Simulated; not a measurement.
# The hydrogen interstitial H_i (bond centre, by O) in SiO2 (P4_2/mnm) at charge +1

Wanted: the geometry of H_i (bond centre, by O) at charge +1 in SiO2 (P4_2/mnm), and the states that it brings. We take a cell of 96 host atoms with 1 H put in.

Main program and level: unnamed code; plane-wave PAW DFT, r2SCAN; relaxation and single points of a defect supercell at fixed charge in a uniform background.

### Step 1. The starting structure

The cell holds 97 atoms: 32 Si, 64 O and 1 H. Cell: a = 9.926 Å, b = 9.926 Å, c = 11.836 Å, α = 53.4°, β = 53.4°, γ = 73.2°. It derives from SiO2 (space group P4_2/mnm). Nearest the centre at fractional (0.639, 0.736, 0.312): H97 at 0.00 Å, O81 at 0.88 Å, Si74 at 0.88 Å, O83 at 1.85 Å, O80 at 2.01 Å, O78 at 2.01 Å, O82 at 2.08 Å, Si85 at 2.08 Å. The cell carries charge +1.

Known beforehand: the electronic dielectric constant, (3.41, 3.41, 3.58), and the static one, (11.60, 11.60, 9.01), computed on the host (DFPT, PBEsol, on the r2SCAN cell), and a cell off the functional's own equilibrium shifts the ionic part.

The cell's shortest repeat is 9.9 Å.

### Step 2. Geometry, r2SCAN

Each atom starts 0.05 Å or so off its site in a random direction: a symmetric start keeps its symmetry, and would miss off-centre moves and Jahn–Teller distortions. Forces are taken at one point at (¼, ¼, ¼). The cell holds 1 electron fewer than the neutral one, with a uniform background that keeps it neutral on the whole.

The input, qp1.relax/input.yaml:

```yaml
crystal:
  lattice:
    - [0.0, 4.18479536, 2.66840475]
    - [4.18479536, 0.0, 2.66840475]
    - [4.18479536, 4.18479536, 0.0]
  atoms:
    - { symbol: Si, position: [0.0, 0.0, 0.0] }
    - { symbol: Si, position: [0.5, 0.5, 0.5] }
    - { symbol: Si, position: [0.25, 0.25, 0.25] }
    - { symbol: Si, position: [0.75, 0.75, 0.75] }
    - { symbol: O, position: [0.0, 0.0, 0.30610335] }
    - { symbol: O, position: [0.5, 0.5, 0.80610335] }
    - { symbol: O, position: [0.0, 0.0, 0.69389665] }
    - { symbol: O, position: [0.5, 0.5, 0.19389665] }
    - { symbol: O, position: [0.05610335, 0.44389665, 0.75] }
    - { symbol: O, position: [0.55610335, 0.94389665, 0.25] }
    - { symbol: O, position: [0.44389665, 0.05610335, 0.75] }
    - { symbol: O, position: [0.94389665, 0.55610335, 0.25] }
  supercell: [2, 2, 2]
  defects:
    - { interstitial: { symbol: H, position: [0.63901, 0.73599, 0.3125] } }
total_charge: 1
basis:
  ecutwfc: 500
  xc_grid: 2
hamiltonian:
  xc: r2scan
  pseudopotentials: { kind: paw, paw: { folder: soft_1 } }
kpoints:
  mp_grid: { grid: [1, 1, 1], shift: [0.25, 0.25, 0.25] }
scf:
  occupations: { method: fixed }
  max_iter: 60
output:
  forces: true
  charged_corrections: { epsilon: [3.41, 3.41, 3.58], static_epsilon: [11.6, 11.6, 9.01] }
relax:
  f_tol: 0.02
  max_steps: 80
  random_displacement: { amplitude: 0.05, seed: 5742 }
checkpoint:
  write: "../qp1.relax.run"
  compress: false
  write_wavefunctions: true
  write_every: 100000
```

On the command line:

```
$ dft run input.yaml --threads 8 --pin off --max-ram 22609MiB --backend cpu --events-out ev --progress --plain --runs-dir out
```

Numbers of over 12 decimals in the logs are rounded to 6 here.

Output:

```text
[... repeated set-up lines and file paths are left out, and long positions are rounded to six places ...]
Engine: dft, aarch64-unknown-linux-gnu
Pseudopotentials: kind: paw
Pseudopotential: Si, paw, valence charge 4, recommended cutoff 500 eV (meta_gga), soft_1/Si.paw
Pseudopotential: O, paw, valence charge 6, recommended cutoff 500 eV (meta_gga), soft_1/O.paw
Pseudopotential: H, paw, valence charge 1, recommended cutoff 500 eV (meta_gga), soft_1/H.paw
Functional definition: r2SCAN
  parameter k0 = 0.174
  parameter k1 = 0.065
  parameter a1 = 4.9479
  exchange = r2scan_x(k0 = k0, k1 = k1, a1 = a1)
  correlation = r2scan_c
Crystal: 97 atoms, lattice volume = 747.688 Å³
Basis set: ecut = 500 eV, 18959 PW (Γ), exchange–correlation on 150×150×180 points (8 copies of the dense FFT grid, shifted against one another)
Bands: 353, of which v1, the nominal top of the filled ones, is band 256 counted from 1 (255 counted from 0)
Symmetry: 1 space group operations
k-points: 1
Non-local potential: Si, projectors of the file, l = 0: 2, l = 1: 2, l = 2: 1
Non-local potential: O, projectors of the file, l = 0: 2, l = 1: 2, l = 2: 1
Non-local potential: H, projectors of the file, l = 0: 2, l = 1: 1
PAW form: soft (Blöchl's): semilocal exchange-correlation on the pseudo side does not see the compensation charge
PAW frozen core: Si, regenerated for the run's functional (the file was generated under x = pbe(κ = 0.804, μ = 0.219515), c = pbe(β = 0.066725))
PAW frozen core: O, regenerated for the run's functional (the file was generated under x = pbe(κ = 0.804, μ = 0.219515), c = pbe(β = 0.066725))
PAW one-centre angular grid: Si, 302 points (default); XC on 160 Gauss nodes
PAW one-centre angular grid: O, 302 points (default); XC on 160 Gauss nodes
PAW one-centre angular grid: H, 302 points (default); XC on 160 Gauss nodes
Initial density: superposition of atomic densities (chi_scale 0.1, normalization cell, long waves kept (reshape's long-wave potential 0.06 eV rms))
Initial wavefunctions: pseudopotential atomic-orbital guess
Functional: x = r2scan, c = r2scan; τ floored in thin density (d = 2e-4 eV/Å³)
SCF iter   1: F=—  HF=-56980.977606 eV  |F-HF|=—  |Δ(HF+E_count)|=         —  Δρ=1.53e-1  dr2=1.43e2  dr2_τ=1.83e1  ethr=3.10e-3  ⟨swp⟩=5.0  Hψ=1143  notcnv=0  defer=95
preconditioner: auto → Resta (q_TF=auto, 2.561 Å⁻¹)  ε∞=3.1  [insulator: Δε(μ)=5.822 eV  Ē_g=21.043 eV  n_scr=200 (ndim 8)  ℏωp=30.7 eV  f_vac=0.000  ε∞_Penn≈3.1]
SCF iter   2: F=—  HF=-56956.054547 eV  |F-HF|=—  |Δ(HF+E_count)|=    2.49e1  Δρ=5.31e-2  dr2=1.11e1  dr2_τ=2.58e0  ethr=3.10e-3  ⟨swp⟩=4.0  Hψ=815  notcnv=0  defer=95
SCF iter   3: F=—  HF=-56959.914549 eV  |F-HF|=—  |Δ(HF+E_count)|=    3.86e0  Δρ=2.52e-2  dr2=2.09e0  dr2_τ=1.80e-1  ethr=2.18e-3  ⟨swp⟩=3.0  Hψ=519  notcnv=0  defer=95
SCF iter   4: F=—  HF=-56960.397160 eV  |F-HF|=—  |Δ(HF+E_count)|=   4.83e-1  Δρ=2.65e-3  dr2=3.27e-2  dr2_τ=4.96e-3  ethr=4.07e-4  ⟨swp⟩=3.0  Hψ=457  notcnv=0  defer=95
SCF iter   5: F=—  HF=-56960.393084 eV  |F-HF|=—  |Δ(HF+E_count)|=   4.08e-3  Δρ=6.99e-4  dr2=2.24e-3  dr2_τ=4.18e-4  ethr=6.39e-6  ⟨swp⟩=3.0  Hψ=620  notcnv=0  defer=95
SCF iter   6: F=—  HF=-56960.393600 eV  |F-HF|=—  |Δ(HF+E_count)|=   5.16e-4  Δρ=1.74e-4  dr2=1.78e-4  dr2_τ=1.79e-5  ethr=4.38e-7  ⟨swp⟩=3.0  Hψ=520  notcnv=0  defer=95
SCF iter   7: F=-56960.393611 eV  HF=-56960.393612 eV  |F-HF|=5.90e-7  |Δ(HF+E_count)|=   1.11e-5  Δρ=3.40e-5  dr2=4.60e-6  dr2_τ=7.63e-7  ethr=1.95e-9  ⟨swp⟩=3.0  Hψ=1322  notcnv=0
SCF 1 converged in 7 iterations: F = -56960.393611 eV  dr2 = 4.60e-6
  greatest PAW one-centre occupation: 0.881 electrons in one spin orbital (limit 2), on the O atom at site 80 (counted from 0), in its partial waves of l = 0
relax step   1: F+E_penalty+E_count = -56960.39361096 eV  Δ(F+E_penalty+E_count) = +0.000e0 eV  max|allowed force component| = 3.062e1 eV/Å  Δτ_max = 0.0000 Å  (7 SCF iters, dr2 threshold 1.00e-5 eV, accepted)
[... the SCF cycles and remarks between the steps are left out from here to the last step ...]
relax step   2: F+E_penalty+E_count = -56967.63035332 eV  Δ(F+E_penalty+E_count) = -7.237e0 eV  max|allowed force component| = 1.474e1 eV/Å  Δτ_max = 0.1159 Å  (6 SCF iters, dr2 threshold 1.00e-4 eV, accepted)
relax step   3: F+E_penalty+E_count = -56971.89498764 eV  Δ(F+E_penalty+E_count) = -4.265e0 eV  max|allowed force component| = 4.193e0 eV/Å  Δτ_max = 0.1496 Å  (6 SCF iters, dr2 threshold 1.00e-4 eV, accepted)
relax step   4: F+E_penalty+E_count = -56973.16195378 eV  Δ(F+E_penalty+E_count) = -1.267e0 eV  max|allowed force component| = 2.775e0 eV/Å  Δτ_max = 0.2000 Å  (5 SCF iters, dr2 threshold 1.00e-4 eV, accepted)
relax step   5: F+E_penalty+E_count = -56973.76935745 eV  Δ(F+E_penalty+E_count) = -6.074e-1 eV  max|allowed force component| = 1.920e0 eV/Å  Δτ_max = 0.1968 Å  (5 SCF iters, dr2 threshold 1.00e-4 eV, accepted)
relax step   6: F+E_penalty+E_count = -56974.07596577 eV  Δ(F+E_penalty+E_count) = -3.066e-1 eV  max|allowed force component| = 2.746e0 eV/Å  Δτ_max = 0.2000 Å  (5 SCF iters, dr2 threshold 1.00e-4 eV, accepted)
relax step   7: F+E_penalty+E_count = -56974.45116835 eV  Δ(F+E_penalty+E_count) = -3.752e-1 eV  max|allowed force component| = 2.797e0 eV/Å  Δτ_max = 0.1953 Å  (5 SCF iters, dr2 threshold 1.00e-4 eV, accepted)
relax step   8: F+E_penalty+E_count = -56974.91068026 eV  Δ(F+E_penalty+E_count) = -4.595e-1 eV  max|allowed force component| = 2.488e0 eV/Å  Δτ_max = 0.2000 Å  (5 SCF iters, dr2 threshold 1.00e-4 eV, accepted)
relax step   9: F+E_penalty+E_count = -56975.42198960 eV  Δ(F+E_penalty+E_count) = -5.113e-1 eV  max|allowed force component| = 1.708e0 eV/Å  Δτ_max = 0.2000 Å  (5 SCF iters, dr2 threshold 1.00e-4 eV, accepted)
relax step  10: F+E_penalty+E_count = -56975.70899575 eV  Δ(F+E_penalty+E_count) = -2.870e-1 eV  max|allowed force component| = 1.038e0 eV/Å  Δτ_max = 0.2000 Å  (5 SCF iters, dr2 threshold 1.00e-4 eV, accepted)
relax step  11: F+E_penalty+E_count = -56975.86547338 eV  Δ(F+E_penalty+E_count) = -1.565e-1 eV  max|allowed force component| = 4.228e-1 eV/Å  Δτ_max = 0.2000 Å  (5 SCF iters, dr2 threshold 1.00e-4 eV, accepted)
relax step  12: F+E_penalty+E_count = -56975.89629689 eV  Δ(F+E_penalty+E_count) = -3.082e-2 eV  max|allowed force component| = 8.405e-2 eV/Å  Δτ_max = 0.1295 Å  (4 SCF iters, dr2 threshold 2.96e-5 eV, accepted)
relax step  13: F+E_penalty+E_count = -56975.89653391 eV  Δ(F+E_penalty+E_count) = -2.370e-4 eV  max|allowed force component| = 5.121e-2 eV/Å  Δτ_max = 0.0043 Å  (5 SCF iters, dr2 threshold 4.42e-7 eV, accepted)
relax step  14: F+E_penalty+E_count = -56975.89630039 eV  Δ(F+E_penalty+E_count) = +2.335e-4 eV  max|allowed force component| = 1.451e-1 eV/Å  Δτ_max = 0.0072 Å  (5 SCF iters, rejected (line search))
relax step  15: F+E_penalty+E_count = -56975.89668885 eV  Δ(F+E_penalty+E_count) = -1.549e-4 eV  max|allowed force component| = 2.504e-2 eV/Å  Δτ_max = 0.0028 Å  (4 SCF iters, accepted)
SCF iter   1: F=—  HF=-56975.896117 eV  |F-HF|=—  |Δ(HF+E_count)|=         —  Δρ=7.95e-5  dr2=8.97e-5  dr2_τ=1.90e-4  ethr=4.63e-8  ⟨swp⟩=4.0  Hψ=690  notcnv=0  defer=95
SCF iter   2: F=—  HF=-56975.896810 eV  |F-HF|=—  |Δ(HF+E_count)|=   6.93e-4  Δρ=4.34e-5  dr2=2.13e-5  dr2_τ=5.03e-7  ethr=1.75e-8  ⟨swp⟩=3.0  Hψ=643  notcnv=0  defer=90
SCF iter   3: F=—  HF=-56975.896805 eV  |F-HF|=—  |Δ(HF+E_count)|=   5.54e-6  Δρ=1.08e-5  dr2=8.46e-7  dr2_τ=1.36e-7  ethr=4.17e-9  ⟨swp⟩=2.0  Hψ=455  notcnv=0  defer=90
SCF iter   4: F=—  HF=-56975.896805 eV  |F-HF|=—  |Δ(HF+E_count)|=   2.97e-8  Δρ=4.86e-6  dr2=1.11e-7  dr2_τ=1.27e-8  ethr=1.95e-11  ⟨swp⟩=5.0  Hψ=1248  notcnv=0
SCF iter   5: F=-56975.896805 eV  HF=-56975.896805 eV  |F-HF|=1.41e-9  |Δ(HF+E_count)|=   1.04e-8  Δρ=1.11e-6  dr2=5.98e-9  dr2_τ=1.20e-9  ethr=1.95e-11  ⟨swp⟩=4.0  Hψ=1050  notcnv=0
SCF 16 converged in 5 iterations: F = -56975.896805 eV  dr2 = 5.98e-9
relax step  16: F+E_penalty+E_count = -56975.89680493 eV  Δ(F+E_penalty+E_count) = -1.161e-4 eV  max|allowed force component| = 9.165e-4 eV/Å  Δτ_max = 0.0008 Å  (5 SCF iters, accepted)
NSCF: frozen V_eff on 1 k-points
the band table was solved once a step of the walk had ended and its energy, with any forces and stress, was formed, with the checks that follow a solve (1737 applications of the Hamiltonian). They found nothing against the state; [...]
iter 1 solved again at ethr=1.17e-12 eV; its pass at ethr=3.10e-3 eV (dr2=5.97e-9 eV) is discarded
SCF iter   1: F=—  HF=-56975.896805 eV  |F-HF|=—  |Δ(HF+E_count)|=         —  Δρ=1.11e-6  dr2=5.99e-9  dr2_τ=1.19e-9  ethr=1.17e-12  ⟨swp⟩=2.0  Hψ=1227  notcnv=0
SCF iter   2: F=-56975.896805 eV  HF=-56975.896805 eV  |F-HF|=1.67e-10  |Δ(HF+E_count)|=  2.91e-10  Δρ=4.84e-7  dr2=1.18e-9  dr2_τ=1.30e-10  ethr=1.17e-12  ⟨swp⟩=3.0  Hψ=788  notcnv=0
SCF 17 converged in 2 iterations: F = -56975.896805 eV  dr2 = 1.18e-9
NSCF: frozen V_eff on 1 k-points
the band table was solved once a step of the walk had ended and its energy, with any forces and stress, was formed, with the checks that follow a solve (1142 applications of the Hamiltonian). They found nothing against the state; [...]
SCF converged after 2 iterations
Free energy (F): -56975.896805 eV
Harris-Foulkes:  -56975.896805 eV  (|F-HF|=1.67e-10)
Internal energy: -56975.896805 eV  (E = F + TS)
E sigma→0 (E₀):  -56975.896805 eV
Fermi energy:    9.993655 eV
--- Per-component energies (eV) ---
  E_band       = 659.949956
  E_kinetic    = 12697.083762
  E_local      = -19365.687878  (includes V_loc(G=0)·N_el)
  E_nonlocal   = 3924.201224
  E_hartree    = 7142.955325
  E_xc         = -6352.403381
  E_vxc        = -8356.347892  (∫ρ·V_xc dr)
  E_paw        = -27198.808090  (= ΣΔE_a)
  E_vpaw       = -3022.321444  (= ΣTr[D̂ρ^β])
  E_aug_tail   = 0.020004  (compensation charges beyond the density's cutoff)
  E_vtau       = 497.091573  (kinetic-family band-sum trace: ∫τ·v_τ [+ j·A + Jᵃ·Aᵃ] dr)
  E_ewald      = -27818.767681
  E_core_change = -4.490091  (= ΣΔE_core)
  E_smearing   = -0.000000  (= −TS)
  E_closure    = 0.000000  (closes the sum)
  E_deformation_potential = 19.246565  (in the stress; not in F)
  Σ components = -56975.896805   (vs F -56975.896805, Δ=0.00e0)
--- Forces (eV/Å), atoms counted from 1 ---
  atom   1  Si    -0.00020682     0.00010650    -0.00004279
  atom   2  Si     0.00017433    -0.00001074     0.00001138
  [... 25 atoms left out ...]
  atom  28  Si     0.00007818     0.00098982     0.00000826
  [... 45 atoms left out ...]
  atom  74  Si    -0.00017843    -0.00009041     0.00064612
  [... 3 atoms left out ...]
  atom  78  O      0.00004202     0.00022943     0.00014885
  [... 1 atom left out ...]
  atom  80  O     -0.00009869     0.00006523    -0.00039010
  atom  81  O     -0.00084095    -0.00030306    -0.00019462
  atom  82  O      0.00016882    -0.00017563    -0.00011951
  atom  83  O     -0.00016192     0.00020944     0.00015720
  atom  84  O     -0.00052909    -0.00016543     0.00000850
  atom  85  Si     0.00004398    -0.00002777    -0.00068256
  [... 11 atoms left out ...]
  atom  97  H     -0.00026168    -0.00001989     0.00015674
  max |Σ_I F_I| component: 8.36e-3 eV/Å
--- Charged-cell corrections in eV (Makov–Payne, q = +1.000 e, ε = [11.600, 11.600, 9.010]) ---
  F (periodic)     = -56975.896805  (uncorrected; the corrections below are reported, never added to it)
  E_corr1          = +0.214881  (monopole, q²α_M/2ε̄L, of the cell on which ε is isotropic)
  F Makov-Payne    = -56975.681924  (F + E_corr1; no measured alignment; for a localised charge, not one spread in a band: unchecked)
  no potential alignment in this run, which stands beside a crystal: run the host's input off dft write-host-input, and read the two finished runs by dft place-levels (neither reads a slab, a wire or a sheet, whose cell leaves a vacuum)
--- Band table (eV) ---
  k-point 0: bands = ["-13.6056", "-13.0335", "-12.5603", "-12.4040", [... 345 left out ...] "23.9456", "23.9745", "23.9981", "24.0810"]
--- Relaxed structure (16 steps of the walk, 15 accepted, 0 SCFs on fresh bases) ---
  F+E_penalty+E_count = -56975.89680493 eV   max|allowed force component| = 9.165e-4 eV/Å
  atoms:
    - { symbol: Si, position: [0.002082, 0.001274, -0.002340] }
    - { symbol: Si, position: [0.249560, 0.254116, 0.247333] }
    [... 25 atoms left out ...]
    - { symbol: Si, position: [0.361117, 0.889706, 0.370503] }
    [... 45 atoms left out ...]
    - { symbol: Si, position: [0.762494, 0.748496, 0.242804] }
    [... 3 atoms left out ...]
    - { symbol: O, position: [0.753351, 0.747225, 0.401609] }
    [... 1 atom left out ...]
    - { symbol: O, position: [0.748446, 0.749947, 0.099091] }
    - { symbol: O, position: [0.527846, 0.723070, 0.385107] }
    - { symbol: O, position: [0.779662, 0.969677, 0.125206] }
    - { symbol: O, position: [0.722665, 0.528160, 0.373143] }
    - { symbol: O, position: [0.977385, 0.778291, 0.120667] }
    - { symbol: Si, position: [0.502326, 0.488354, 0.502956] }
    [... 11 atoms left out ...]
    - { symbol: H, position: [0.515238, 0.735780, 0.467765] }
```

Run time: 3 min. Hardware: 8 threads of Arm Neoverse V2, shared host; peak memory 2.5 GiB.

Relaxation path:

```csv
step,energy less that of the first step (eV),largest force component (eV/Å)
1,0.0000,30.6203
2,-7.2367,14.7374
3,-11.5014,4.1935
4,-12.7683,2.7752
5,-13.3757,1.9200
6,-13.6824,2.7462
7,-14.0576,2.7974
8,-14.5171,2.4883
9,-15.0284,1.7077
10,-15.3154,1.0381
11,-15.4719,0.4228
12,-15.5027,0.0841
13,-15.5029,0.0512
14,-15.5027,0.1451
15,-15.5031,0.0250
16,-15.5032,0.0009
```

Relaxation step 14 was tried and not accepted.

The atoms that moved most (Å, from the sites as typed, ahead of the random displacement, the mean shift of all atoms taken out):

```csv
atom,dx,dy,dz,length
H97,1.295,0.263,-0.659,1.477
Si28,0.083,-0.155,0.007,0.176
O81,0.091,0.082,0.007,0.123
Si74,-0.075,0.043,0.061,0.106
Si85,-0.075,0.043,-0.047,0.099
O48,-0.073,-0.040,0.007,0.083
Si87,-0.031,0.063,0.007,0.071
O11,0.018,-0.052,0.007,0.055
```

The largest force component ends at 0.0009 eV/Å, within the tolerance of 0.02 eV/Å. The energy fell by 15.50 eV, counted from the randomly displaced start.

Neighbours of H97 at the end:

```csv
atom,distance (Å)
O81,0.990
O48,1.843
O78,2.014
O89,2.015
O55,2.134
O44,2.135
Si28,2.157
Si74,2.262
Si85,2.263
```

(Continued in part 2 of 2.)

[Logs are printed without paths, hosts, clocks, repeated set-up lines and the standing remarks that a program may print on its own settings, such as how far it seeks lower states.]

[Hosts, paths, dates, database ids (printed as entryN), source tags and the programs' standing remarks are cut or masked in the printed files.]

[A defect's name tells the site on which it was built; relaxed atoms can leave that site.]

[For some hosts the program warned that the k-mesh of the response run may be too coarse for force constants and the static dielectric constant; such warnings are not shown here.]
